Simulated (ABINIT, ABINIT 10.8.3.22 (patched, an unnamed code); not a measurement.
## Quasiparticle gap of BeTe (F-43m) in ABINIT

Wanted: ground state, empty states, screening and self-energy for BeTe (F-43m).

Main program and level: ABINIT 10.8.3.22 (patched build); LDA and many-body steps on it, plane waves.

The database entry behind the starting cell differs from later determinations by our own check (an axis about 1.5 % short against later determinations), so it need not match the best structure at ambient conditions.

**1. The starting structure**

Symmetry: F-43m, No. 216, cubic system. The conventional cell has a = 5.540 Å, b = 5.540 Å, c = 5.540 Å, α = 90.00°, β = 90.00°, γ = 90.00°. Nearest to Be lie 4 Te at 2.40 Å. Nearest to Te lie 4 Be at 2.40 Å. Farther neighbours and most contacts between anions are not listed.

The cell and positions come from the Crystallography Open Database and are kept as given unless a step says otherwise. Spin-orbit coupling is left out unless a step names it.

**2. Ground state**

This step: ABINIT 10.8.3.22 (patched build); DFT, LDA, plane waves, norm-conserving pseudopotentials.

The ground-state density comes first.

File run.abi:

```
acell 3*1.0 Angstrom
rprim 
  -0.000000000000 2.770000000000 2.770000000000
  2.770000000000 -0.000000000000 2.770000000000
  2.770000000000 2.770000000000 -0.000000000000
ntypat 2
znucl 4 52
natom 2
typat 1 2
xred 
  0.000000000000 0.000000000000 0.000000000000
  0.250000000000 0.250000000000 0.250000000000
pp_dirpath "pseudos"
pseudos "Be.upf, Te.upf"
ecut 38
ngkpt 6 6 6
nshiftk 1
shiftk 0 0 0
kptopt 1
chksymbreak 0
nband 15
occopt 1
tolvrs 1e-10
nstep 60
prtwf 0
optforces 0
optstress 0
indata_prefix "in"
outdata_prefix "out"
tmpdata_prefix "tmp"
```

The run is started by

```
$ abinit run.abi > log
```

Numbers of over 12 decimals in the logs are rounded to 6 here.

The log of the run:

```text
.Version 10.8.3.22 of ABINIT. v10.8.2 released Aug 2026.

 Symmetries : space group F-4 3 m (#216); Bravais cF (face-center cubic)
================================================================================
 Values of the parameters that define the memory need of the present run
     intxc =       0    ionmov =       0      iscf =       7    lmnmax =       6
     lnmax =       6     mgfft =      45  mpssoang =       3    mqgrid =    3001
     natom =       2  nloc_mem =       1    nspden =       1   nspinor =       1
    nsppol =       1      nsym =      24    n1xccc =    2501    ntypat =       2
    occopt =       1   xclevel =       1
-    mband =          15        mffmem =           1         mkmem =          16
       mpw =        3224          nfft =       91125          nkpt =          16
================================================================================
  Rough estimation (10% accuracy) of disk space for files :
================================================================================

--------------------------------------------------------------------------------
------------- Echo of variables that govern the present computation ------------
--------------------------------------------------------------------------------
 -outvars: echo values of preprocessed input variables --------
            acell      1.8897261259E+00  1.8897261259E+00  1.8897261259E+00 Bohr

      chksymbreak           0
             ecut      3.80000000E+01 Hartree
-          fftalg         112

              ixc       -1012
              kpt      0.00000000E+00  0.00000000E+00  0.00000000E+00
                       1.66666667E-01  0.00000000E+00  0.00000000E+00
                       3.33333333E-01  0.00000000E+00  0.00000000E+00
                       5.00000000E-01  0.00000000E+00  0.00000000E+00
                       1.66666667E-01  1.66666667E-01  0.00000000E+00
                       3.33333333E-01  1.66666667E-01  0.00000000E+00
                       5.00000000E-01  1.66666667E-01  0.00000000E+00
                      -3.33333333E-01  1.66666667E-01  0.00000000E+00
                      -1.66666667E-01  1.66666667E-01  0.00000000E+00
   [... 5 further rows ...]
                      -3.33333333E-01  3.33333333E-01  1.66666667E-01
                      -3.33333333E-01  5.00000000E-01  1.66666667E-01
         kptrlatt        6    0    0      0    6    0      0    0    6
          kptrlen      4.44165564E+01
P           mkmem          16
            natom           2
            nband          15
            ngfft          45      45      45
             nkpt          16
            nstep          60
             nsym          24
           ntypat           2
              occ      2.000000  2.000000  2.000000  2.000000  2.000000  2.000000
                       2.000000  2.000000  2.000000  2.000000  0.000000  0.000000
[...]
optforces           0
        optstress           0
            prtwf           0
            rprim     -0.0000000000E+00  2.7700000000E+00  2.7700000000E+00
[...]
spgroup         216

           tolvrs      1.00000000E-10

             xred      0.0000000000E+00  0.0000000000E+00  0.0000000000E+00
[...]
znucl        4.00000   52.00000

================================================================================

 chkinp: Checking input parameters for consistency.

================================================================================
== DATASET  1 ==================================================================
-   mpi_nproc: 1, omp_nthreads: -1 (-1 if OMP is not activated)

--- !DatasetInfo
iteration_state: {dtset: 1, }
dimensions: {natom: 2, nkpt: 16, mband: 15, nsppol: 1, nspinor: 1, nspden: 1, mpw: 3224, }
cutoff_energies: {ecut:  38.0, pawecutdg:  -1.0, }
electrons: {nelect:   2.00000000E+01, charge:   0.00000000E+00, occopt:   1.00000000E+00, tsmear:   1.00000000E-02, }

 Real(R)+Recip(G) space primitive vectors, cartesian coordinates (Bohr,Bohr^-1):
 R(1)=  0.0000000  5.2345414  5.2345414  G(1)= -0.0955194  0.0955194  0.0955194
 R(2)=  5.2345414  0.0000000  5.2345414  G(2)=  0.0955194 -0.0955194  0.0955194
 R(3)=  5.2345414  5.2345414  0.0000000  G(3)=  0.0955194  0.0955194 -0.0955194
 Unit cell volume ucvol=  2.8685730E+02 bohr^3
 Angles (23,13,12)=  6.00000000E+01  6.00000000E+01  6.00000000E+01 degrees

 getcut: wavevector=  0.0000  0.0000  0.0000  ngfft=  45  45  45
         ecut(hartree)=     38.000   => boxcut(ratio)=   2.14191

--- Pseudopotential description ------------------------------------------------
- Be Generated using ONCVPSP code by D. R. Hamann
-  4.00000   4.00000  180309                  znucl, zion, pspdat
12 -1012 1 -1 1358                            pspcod,pspxc,lmax,lloc,mmax
     nproj     2     2     0
  pspatm : epsatm=    2.74190561
         --- l  ekb(1:nproj) -->
[...]
pspatm: atomic psp has been read  and splines computed

- Te Generated using ONCVPSP code by D. R. Hamann
- 52.00000  16.00000  180309                  znucl, zion, pspdat
12 -1012 2 -1 1278                            pspcod,pspxc,lmax,lloc,mmax
     nproj     2     2     2
  pspatm : epsatm=   36.15519577
         --- l  ekb(1:nproj) -->
[...]
2   -5.964186   -1.845108
 pspatm: atomic psp has been read  and splines computed

   7.77942028E+02                                ecore*ucvol(ha*bohr**3)
--------------------------------------------------------------------------------

_setup2: Arith. and geom. avg. npw (full set) are    3210.606    3210.593

================================================================================

--- !BeginCycle
iteration_state: {dtset: 1, }
solver: {iscf: 7, nstep: 60, nline: 4, wfoptalg: 0, }
tolerances: {tolvrs: 1.00E-10, }

     iter   Etot(hartree)      deltaE(h)  residm     vres2
 ETOT  1  -118.44554838843    -1.184E+02 1.467E-01 4.483E+01
 ETOT  2  -118.48798351545    -4.244E-02 5.234E-02 1.461E+00
 ETOT  3  -118.48812336356    -1.398E-04 2.893E-03 1.229E-01
 ETOT  4  -118.48813217032    -8.807E-06 8.352E-04 2.726E-03
 ETOT  5  -118.48813226425    -9.393E-08 4.693E-05 5.802E-05
 ETOT  6  -118.48813226650    -2.245E-09 8.587E-05 1.434E-06
 ETOT  7  -118.48813226662    -1.287E-10 1.254E-05 9.383E-08
 ETOT  8  -118.48813226664    -1.749E-11 2.353E-05 2.895E-09
 ETOT  9  -118.48813226664     4.306E-12 3.257E-06 1.396E-11

 At SCF step    9       vres2   =  1.40E-11 < tolvrs=  1.00E-10 =>converged.

--- !ResultsGS
iteration_state: {dtset: 1, }
comment   : Summary of ground state results
lattice_vectors:
- [ -0.0000000,   5.2345414,   5.2345414, ]
- [  5.2345414,  -0.0000000,   5.2345414, ]
- [  5.2345414,   5.2345414,  -0.0000000, ]
lattice_lengths: [   7.40276,    7.40276,    7.40276, ]
lattice_angles: [ 60.000,  60.000,  60.000, ] # degrees, (23, 13, 12)
lattice_volume:   2.8685730E+02
convergence: {deltae:  4.306E-12, res2:  1.396E-11, residm:  3.257E-06, diffor:  0.000E+00, }
etotal    :  -1.18488132E+02
entropy   :   0.00000000E+00
fermie    :   1.64525466E-01
cartesian_stress_tensor: null
pressure_GPa: null
xred      :
- [  0.0000E+00,   0.0000E+00,   0.0000E+00, Be]
- [  2.5000E-01,   2.5000E-01,   2.5000E-01, Te]
cartesian_forces: null
force_length_stats: {min: null, max: null, mean: null, }

 Integrated electronic density in atomic spheres:
 ------------------------------------------------
 Atom  Sphere_radius  Integrated_density
    1        2.00000          3.06886850
    2        2.00000         12.03279433
================================================================================

 ----iterations are completed or convergence reached----

 Mean square residual over all n,k,spin=   23.896E-09; max=  32.568E-07
 reduced coordinates (array xred) for    2 atoms
       0.000000000000      0.000000000000      0.000000000000
       0.250000000000      0.250000000000      0.250000000000
 rms dE/dt=  0.0000E+00; max dE/dt=  0.0000E+00; dE/dt below (all hartree)
    1       0.000000000000      0.000000000000      0.000000000000
    2       0.000000000000      0.000000000000      0.000000000000

 cartesian coordinates (angstrom) at end:
    1      0.000000     0.000000     0.000000
    2      1.385000     1.385000     1.385000
 length scales=  1.889726125908  1.889726125908  1.889726125908 bohr
              =  1.000000000000  1.000000000000  1.000000000000 angstroms
 prteigrs : about to open file out_EIG
 Fermi (or HOMO) energy (hartree) =   0.16453   Average Vxc (hartree)=  -0.37225
 Eigenvalues (hartree) for nkpt=  16  k points:
 kpt#   1, nband= 15, wtk=  0.00463, kpt=  0.0000  0.0000  0.0000 (reduced coord)
  -3.46237   -1.16841   -1.16841   -1.16841   -1.16781   -1.16781   -0.30130    0.16453
   0.16453    0.16453    0.29684    0.29684    0.29684    0.31389    0.47521
 prteigrs : prtvol=0 or 1, do not print more k-points.

--- !EnergyTerms
iteration_state     : {dtset: 1, }
comment             : Components of total free energy in Hartree
kinetic             :  6.53410275475859E+01
hartree             :  2.94486241613876E+01
xc                  : -2.65996765728326E+01
Ewald energy        : -6.44626813141944E+01
psp_core            :  2.71194782355423E+00
local_psp           : -8.78257416496720E+01
non_local_psp       : -3.71016322624657E+01
total_energy        : -1.18488132266637E+02
total_energy_eV     : -3.22422633267234E+03
band_energy         : -1.87845725984793E+01

== END DATASET(S) ==============================================================
================================================================================

 -outvars: echo values of variables after computation  --------
           etotal     -1.1848813227E+02
            nband          15
             nkpt          16
          spgroup         216
 [... the other variables as echoed above ...]

 Calculation completed.
```

It took 30 s on 1 MPI rank of Intel Xeon Platinum 8259CL at 2.50GHz (Skylake/Cascade Lake), shared host; peak memory 0.09 GiB.

This step gave:

| Quantity | Value |
| --- | --- |
| total energy | -3224.2263 eV |
| gap | 1.775 eV |
| k of the valence top | 0, 0, 0 |
| k of the conduction bottom | 0.5, 0.5, 0 |
| least direct gap | 3.600 eV |

The gap is indirect, with the least direct gap 1.83 eV higher.

[end of part 1 of 3]

[Paths, hosts, dates, memory and timing lines, banners, echoed tables and standing remarks are left out of the program output.]

[Logs are printed without paths, hosts, clocks, repeated set-up lines and the standing remarks that a program may print on its own settings, such as how far it seeks lower states.]

[Runs of the session that timed out or met a known fault of the program may be left out.]

[Hosts, paths, dates, database ids (printed as entryN), source tags and the programs' standing remarks are cut or masked in the printed files.]

[G0W0 gaps are taken among the corrected bands and points alone; a level outside them can change the order at an edge.]

[Where the unnamed code stands beside ABINIT at settings called matched, ABINIT's density can come from a denser mesh and the files from another edition; pairs whose starting gaps differed by over 0.03 eV were left out, so agreement reads better than it is.]
